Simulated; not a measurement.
# Gaps and forces of glassy 43SiO2-23Al2O3-34BaO (mol %) (109 atoms) up the ladder of functionals

Aim: see how levels and forces of glassy 43SiO2-23Al2O3-34BaO (mol %) (109 atoms) change from semilocal to hybrid functionals, and at what cost.

Main program and level: unnamed code; Kohn-Sham DFT, PBE, PAW (set soft_2), plane waves.

Most raw output is cut from this account.

**1. The starting structure**

The cell holds 109 atoms: 15 Si, 16 Al, 12 Ba and 66 O. Cell: a = 11.621 Å, b = 11.621 Å, c = 11.621 Å, α = 90.0°, β = 90.0°, γ = 90.0°. 109 atoms (15 Si, 16 Al, 12 Ba, 66 O) placed at random at 3.69 g/cm³, melted at 4000 K for 10 ps at fixed volume with the Morse and Coulomb pair potential with partial charges (Pedone, Malavasi, Menziani, Cormack and Segre, J. Phys. Chem. B 110, 11780 (2006)). Quenched from 4000 K to 300 K at 50 K/ps and fixed volume, held 10 ps at zero pressure.

Before any run, some limits are plain. The quench rate of 50 K/ps far exceeds what a furnace or splat quench reaches, so expect more defects and frozen-in strain than in a real sample. The network of bonds at the start is that of the classical potential that made the cell, and needn't be the one that DFT or experiment would give. Only the Γ point is sampled, in a cell whose shortest periodic width is 12 Å. The levels lack spin–orbit coupling, which is large for the heavy elements here.

**2. Plane-wave single point**

This run is the reference for what follows, at a cutoff of 420 eV.

input.yaml

```yaml
crystal:
  lattice:
    - [11.62145, 0.0, 0.0]
    - [0.0, 11.62145, 0.0]
    - [0.0, 0.0, 11.62145]
  atoms:
    - { symbol: Si, position: [0.78288, 0.19385, 0.29656] }
    - { symbol: Si, position: [0.80207, 0.79395, 0.03293] }
    - { symbol: Si, position: [0.21759, 0.10452, 0.0902] }
    - { symbol: Si, position: [0.59002, 0.84745, 0.87033] }
    - { symbol: Si, position: [0.57255, 0.0851, 0.20437] }
    - { symbol: Si, position: [0.40856, 0.20743, 0.37557] }
    - { symbol: Si, position: [0.92188, 0.18265, 0.06225] }
    - { symbol: Si, position: [0.35328, 0.64206, 0.76818] }
    - { symbol: Si, position: [0.18366, 0.567, 0.14627] }
    - { symbol: Si, position: [0.33813, 0.74704, 0.28131] }
    - { symbol: Si, position: [0.56179, 0.15097, 0.57276] }
    - { symbol: Si, position: [0.04578, 0.52435, 0.60634] }
    - { symbol: Si, position: [0.32264, 0.34477, 0.15794] }
    - { symbol: Si, position: [0.05054, 0.34399, 0.92476] }
    - { symbol: Si, position: [0.99838, 0.95017, 0.66775] }
    - { symbol: Al, position: [0.02763, 0.27496, 0.6763] }
    - { symbol: Al, position: [0.01251, 0.94706, 0.95351] }
    - { symbol: Al, position: [0.65598, 0.29725, 0.02409] }
    - { symbol: Al, position: [0.56772, 0.63622, 0.66245] }
    - { symbol: Al, position: [0.3215, 0.46711, 0.92698] }
    - { symbol: Al, position: [0.79654, 0.84982, 0.28551] }
    - { symbol: Al, position: [0.16496, 0.08799, 0.81496] }
    - { symbol: Al, position: [0.84672, 0.16157, 0.55353] }
    - { symbol: Al, position: [0.90642, 0.61229, 0.18512] }
    - { symbol: Al, position: [0.427, 0.90764, 0.08113] }
    - { symbol: Al, position: [0.26705, 0.87543, 0.88101] }
    - { symbol: Al, position: [0.23471, 0.20641, 0.56916] }
    - { symbol: Al, position: [0.70732, 0.45076, 0.23486] }
    - { symbol: Al, position: [0.53344, 0.36114, 0.76367] }
    - { symbol: Al, position: [0.59252, 0.66982, 0.37675] }
    - { symbol: Al, position: [0.24942, 0.37107, 0.73788] }
    - { symbol: Ba, position: [0.78666, 0.13873, 0.8079] }
    - { symbol: Ba, position: [0.0528, 0.65094, 0.85383] }
    - { symbol: Ba, position: [0.07304, 0.04856, 0.38122] }
    - { symbol: Ba, position: [0.33999, 0.87456, 0.58149] }
    - { symbol: Ba, position: [0.03651, 0.75564, 0.44118] }
    - { symbol: Ba, position: [0.7805, 0.44893, 0.49155] }
    - { symbol: Ba, position: [0.35366, 0.501, 0.44659] }
    - { symbol: Ba, position: [0.52654, 0.6209, 0.08407] }
    - { symbol: Ba, position: [0.71544, 0.87263, 0.56007] }
    - { symbol: Ba, position: [0.03651, 0.33822, 0.31493] }
    - { symbol: Ba, position: [0.44236, 0.13811, 0.89104] }
    - { symbol: Ba, position: [0.76557, 0.51959, 0.85935] }
    - { symbol: O, position: [0.38942, 0.40572, 0.05616] }
    - { symbol: O, position: [0.46342, 0.11983, 0.28499] }
    - { symbol: O, position: [0.85531, 0.19512, 0.4118] }
    - { symbol: O, position: [0.51068, 0.22255, 0.47024] }
    - { symbol: O, position: [0.68305, 0.79374, 0.95622] }
    - { symbol: O, position: [0.89351, 0.72061, 0.29282] }
    - { symbol: O, position: [0.12332, 0.08053, 0.17523] }
    - { symbol: O, position: [0.46174, 0.85369, 0.94136] }
    - { symbol: O, position: [0.62175, 0.5345, 0.30918] }
    - { symbol: O, position: [0.03986, 0.4918, 0.47184] }
    - { symbol: O, position: [0.80226, 0.24339, 0.01299] }
    - { symbol: O, position: [0.58892, 0.7621, 0.76053] }
    - { symbol: O, position: [0.09868, 0.40938, 0.68124] }
    - { symbol: O, position: [0.37932, 0.32843, 0.28575] }
    - { symbol: O, position: [0.05008, 0.99373, 0.8001] }
    - { symbol: O, position: [0.84959, 0.4942, 0.23739] }
    - { symbol: O, position: [0.2735, 0.528, 0.77373] }
    - { symbol: O, position: [0.62524, 0.64869, 0.52303] }
    - { symbol: O, position: [0.43327, 0.59915, 0.8757] }
    - { symbol: O, position: [0.91198, 0.05628, 0.63247] }
    - { symbol: O, position: [0.25781, 0.6332, 0.24446] }
    - { symbol: O, position: [0.39189, 0.36222, 0.81946] }
    - { symbol: O, position: [0.21123, 0.43043, 0.18839] }
    - { symbol: O, position: [0.69976, 0.13768, 0.57653] }
    - { symbol: O, position: [0.58474, 0.17735, 0.09481] }
    - { symbol: O, position: [0.30377, 0.33948, 0.58378] }
    - { symbol: O, position: [0.53756, 0.23545, 0.68517] }
    - { symbol: O, position: [0.05013, 0.5971, 0.14736] }
    - { symbol: O, position: [0.88297, 0.28638, 0.61867] }
    - { symbol: O, position: [0.1786, 0.11659, 0.9597] }
    - { symbol: O, position: [0.23759, 0.57249, 0.02096] }
    - { symbol: O, position: [0.01846, 0.24404, 0.8271] }
    - { symbol: O, position: [0.41575, 0.65345, 0.65035] }
    - { symbol: O, position: [0.92857, 0.84422, 0.6828] }
    - { symbol: O, position: [0.10235, 0.95089, 0.58387] }
    [... 25 atom lines left out ...]
    - { symbol: O, position: [0.08669, 0.21651, 0.54956] }
    - { symbol: O, position: [0.97411, 0.44775, 0.90712] }
    - { symbol: O, position: [0.28277, 0.21972, 0.12478] }
    - { symbol: O, position: [0.25804, 0.82757, 0.36044] }
    - { symbol: O, position: [0.5094, 0.02587, 0.56546] }
    - { symbol: O, position: [0.18282, 0.37455, 0.90745] }
kpoints:
  mp_grid: { grid: [1, 1, 1] }
hamiltonian:
  xc: pbe
scf:
  occupations: { method: fermi_dirac, width: 0.025 }
output:
  forces: true
  stress: true
  populations: true
  dos:
    method: { smearing: { sigma: 0.08 } }
    de: 0.1
    projected: { site_lists: { Al: [Al], Ba: [Ba], O: [O], Si: [Si] } }
  eigenvalues: true
  write_density: true
  write_potential: true
  volumetric_format: npy
```

On the command line:

```sh
dft run input.yaml --threads 4 --pin off --max-ram 8192MiB --backend cpu --events-out ev --progress --plain --runs-dir out
```

Run time: 33 s. Hardware: 4 threads of Arm Neoverse V2, shared host; peak memory 2.2 GiB.

Read from the output:

- free energy: -127122.0564 eV
- free energy per atom: -1166.2574 eV/atom
- SCF cycles: 10
- pressure: 5.97 GPa
- r.m.s. force component: 1.35 eV/Å
- longest force: 6.098 eV/Å
- Fermi energy: 7.343 eV
- gap (highest filled to lowest empty level): 3.081 eV
- spilling of the projection: 0.01283

The r.m.s. force component of 1.3 eV/Å and the pressure of 6.0 GPa set the scale for the differences below.

**3. Functional HSE06**

HSE06 mixes in a quarter of exact exchange at short range, which counters self-interaction, at a higher cost.

This step: Kohn-Sham DFT, HSE06, PAW (set soft_2), plane waves.

input.yaml: that of step 2 with these lines changed.

```diff
@@ -10,3 +10,3 @@
 hamiltonian:
-  xc: pbe
+  xc: hse06
 scf:
@@ -22,4 +22 @@
   eigenvalues: true
-  write_density: true
-  write_potential: true
-  volumetric_format: npy
```

Wall time 9 min (4 threads); peak memory 5.6 GiB.

The program notes that the exchange threshold is loose for the stress and the SCF threshold is loose for the stress.

Forces differ from the reference by 168 meV/Å r.m.s., 12 % of their size; the pressure by -4.0 GPa and the gap by +1.5 eV. It took 9 min and 18 cycles; the reference's time can't be set against it, since the two runs asked for unlike analyses.

Read from the output:

```
free energy                                      : -127188.3202 eV
free energy per atom                             : -1166.8653 eV/atom
SCF cycles                                       : 18
pressure                                         : 2.014 GPa
r.m.s. force component                           : 1.287 eV/Å
longest force                                    : 5.452 eV/Å
Fermi energy                                     : 6.977 eV
gap (highest filled to lowest empty level) : 4.569 eV
spilling of the projection                       : 0.01247
```

Length of the force by element and coordination:

```csv
element,coordination,atoms,mean length of the force (eV/Å),spread,least,most
Al,all,16,1.81,0.940,0.762,4.04
Al,3,1,0.862,0,0.862,0.862
Al,4,13,2.03,0.914,0.876,4.04
Al,6,2,0.881,0.120,0.762,1.00
Ba,all,12,0.952,0.260,0.512,1.23
Ba,5,1,1.01,0,1.01,1.01
Ba,6,3,0.977,0.232,0.671,1.23
Ba,7,3,0.782,0.251,0.512,1.12
Ba,8,5,1.03,0.261,0.519,1.22
O,all,66,1.86,1.16,0.433,5.45
O,2,8,2.06,1.31,0.610,4.09
O,3,39,1.85,1.23,0.535,5.45
O,4,17,1.88,0.932,0.433,3.46
O,5,2,1.16,0.261,0.899,1.42
Si,all,15,2.90,1.16,1.11,4.34
```

Löwdin charges by element and coordination (they lack the spilled electrons, 0.071 e an atom on average):

```csv
element,coordination,atoms,mean charge (e),spread,least,most
Al,all,16,1.29,0.0521,1.21,1.40
Al,3,1,1.34,0,1.34,1.34
Al,4,13,1.28,0.0553,1.21,1.40
Al,6,2,1.28,0.0137,1.26,1.29
Ba,all,12,1.91,0.03,1.87,1.96
Ba,5,1,1.91,0,1.91,1.91
Ba,6,3,1.89,0.0156,1.87,1.91
Ba,7,3,1.90,0.03,1.88,1.94
Ba,8,5,1.93,0.0241,1.89,1.96
O,all,66,-0.938,0.076,-1.14,-0.808
O,2,8,-0.869,0.0629,-1.02,-0.808
O,3,39,-0.927,0.0657,-1.07,-0.84
O,4,17,-0.992,0.0702,-1.14,-0.856
O,5,2,-0.961,0.0431,-1.00,-0.918
Si,all,15,1.74,0.0573,1.59,1.83
```

Density of states as counts of states in windows of 1 eV (from the Fermi level), total and the larger projections:

```csv
from (eV),to (eV),total,O p,Ba p
-18,-16,0.0,0.0,0.0
-16,-15,4.3,0.1,4.1
-15,-14,38.1,1.3,35.9
-14,-13,27.2,0.9,25.6
-13,-12,6.8,3.1,2.2
-12,-11,7.6,5.3,0.1
-11,-10,13.1,9.5,0.1
-10,-9,23.9,18.2,0.1
-9,-8,26.7,20.8,0.2
-8,-7,46.1,37.4,0.4
-7,-6,58.5,50.4,0.5
-6,-5,71.8,65.1,0.6
-5,-4,66.9,62.5,0.5
-4,-3,63.2,59.9,0.3
-3,-2,13.9,13.1,0.1
-2,2,0.0,0.0,0.0
2,3,4.2,0.2,0.0
3,4,24.0,1.2,0.1
4,5,35.9,1.6,0.1
```

The curve was stored every 0.10 eV, coarse against its broadening of 0.08 eV, so these counts are rough.

Between -26 and -18 eV lie 132 more states.

The levels nearest the highest filled one (over half full), pooled over k-points and spins:

```csv
level less the highest filled one (eV),occupation
-0.556,2
-0.480,2
-0.341,2
-0.187,2
-0.179,2
0,2
4.57,0
5.25,0
5.38,0
5.42,0
5.44,0
5.52,0
```

**4. Functional r2SCAN (500 eV)**

The meta-GGA r2SCAN uses the kinetic energy density as well as the density and its gradient. Besides, the cutoff goes from 420 to 500 eV.

This step: Kohn-Sham DFT, r2SCAN, PAW (set soft_2), plane waves.

input.yaml: that of step 3 with these lines changed.

```diff
@@ -10,3 +10,3 @@
 hamiltonian:
-  xc: hse06
+  xc: r2scan
 scf:
```

Elapsed: 74 s, on 4 threads; peak memory 4.6 GiB; 4.8 min of CPU time.

Forces differ from the reference by 145 meV/Å r.m.s., 11 % of their size; the pressure by -3.9 GPa and the gap by +0.51 eV. It took 74 s and 10 cycles; the reference's time can't be set against it, since the two runs asked for unlike analyses.

**5. Functional LDA**

LDA has no gradient correction and tends to overbind.

This step: Kohn-Sham DFT, LDA, PAW (set soft_2), plane waves.

input.yaml: that of step 4 with these lines changed.

```diff
@@ -10,3 +10,3 @@
 hamiltonian:
-  xc: r2scan
+  xc: lda
 scf:
```

Run time: 30 s. Hardware: 4 threads; peak memory 2 GiB; 1.9 min of CPU time.

Forces differ from the reference by 161 meV/Å r.m.s., 12 % of their size; the pressure by -7.1 GPa and the gap by -0.19 eV.

**6. Functional PBE0**

PBE0 mixes in a quarter of exact exchange at all ranges.

This step: Kohn-Sham DFT, PBE0, PAW (set soft_2), plane waves.

input.yaml: that of step 5 with these lines changed.

```diff
@@ -10,3 +10,3 @@
 hamiltonian:
-  xc: lda
+  xc: pbe0
 scf:
```

Run time: 8.5 min. Hardware: 4 threads; peak memory 5.6 GiB; 33 min of CPU time.

Forces differ from the reference by 171 meV/Å r.m.s., 13 % of their size; the pressure by -4.0 GPa and the gap by +2.2 eV. It took 8.5 min and 18 cycles; the reference's time can't be set against it, since the two runs asked for unlike analyses.

**7. Functional PBEsol**

PBEsol restores the gradient expansion of exchange for slowly varying densities and usually gives shorter bonds in solids than PBE.

This step: Kohn-Sham DFT, PBEsol, PAW (set soft_2), plane waves.

input.yaml: that of step 6 with these lines changed.

```diff
@@ -10,3 +10,3 @@
 hamiltonian:
-  xc: pbe0
+  xc: pbesol
 scf:
```

Elapsed: 28 s, on 4 threads; peak memory 2.1 GiB; 1.8 min of CPU time.

Forces differ from the reference by 49 meV/Å r.m.s., 3.6 % of their size; the pressure by -3.2 GPa and the gap by -0.092 eV.

**8. Functional B3LYP**

B3LYP mixes in a fifth of exact exchange at all ranges, with LYP correlation.

This step: Kohn-Sham DFT, B3LYP, PAW (set soft_2), plane waves.

input.yaml: that of step 7 with these lines changed.

```diff
@@ -10,3 +10,3 @@
 hamiltonian:
-  xc: pbesol
+  xc: b3lyp
 scf:
```

The job ended after 7.6 min (4 threads; peak memory 5.5 GiB; 29 min of CPU time).

Forces differ from the reference by 173 meV/Å r.m.s., 13 % of their size; the pressure by -1.9 GPa and the gap by +1.8 eV. It took 7.6 min and 17 cycles; the reference's time can't be set against it, since the two runs asked for unlike analyses.

**9. What each setting buys**

Each row is set against the plane-wave reference (Kohn-Sham DFT, PBE, PAW (set soft_2), plane waves; r.m.s. force component 1.35 eV/Å). Times are for 4 threads of Arm Neoverse V2, shared host. The reference's time includes grids, which some other runs skip.

```csv
run,"Δ force, r.m.s. (meV/Å)",share of r.m.s. force (%),Δ pressure (GPa),Δ gap (eV),cycles,time,host memory (GiB)
reference,-,-,-,-,10,33 s,2.2
functional HSE06,168,12.4,-3.96,1.49,18,9 min,5.6
functional r2SCAN (500 eV),145,10.7,-3.88,0.511,10,74 s,4.6
functional LDA,161,11.9,-7.14,-0.185,10,30 s,2.0
functional PBE0,171,12.7,-4.05,2.24,18,8.5 min,5.6
functional PBEsol,48.8,3.62,-3.18,-0.0925,10,28 s,2.1
functional B3LYP,173,12.8,-1.95,1.84,17,7.6 min,5.5
```

(Continued in part 2 of 2.)

[Logs are printed without paths, hosts, clocks, repeated set-up lines and the standing remarks that a program may print on its own settings, such as how far it seeks lower states.]

[Hosts, paths, dates, database ids (printed as entryN), source tags and the programs' standing remarks are cut or masked in the printed files.]
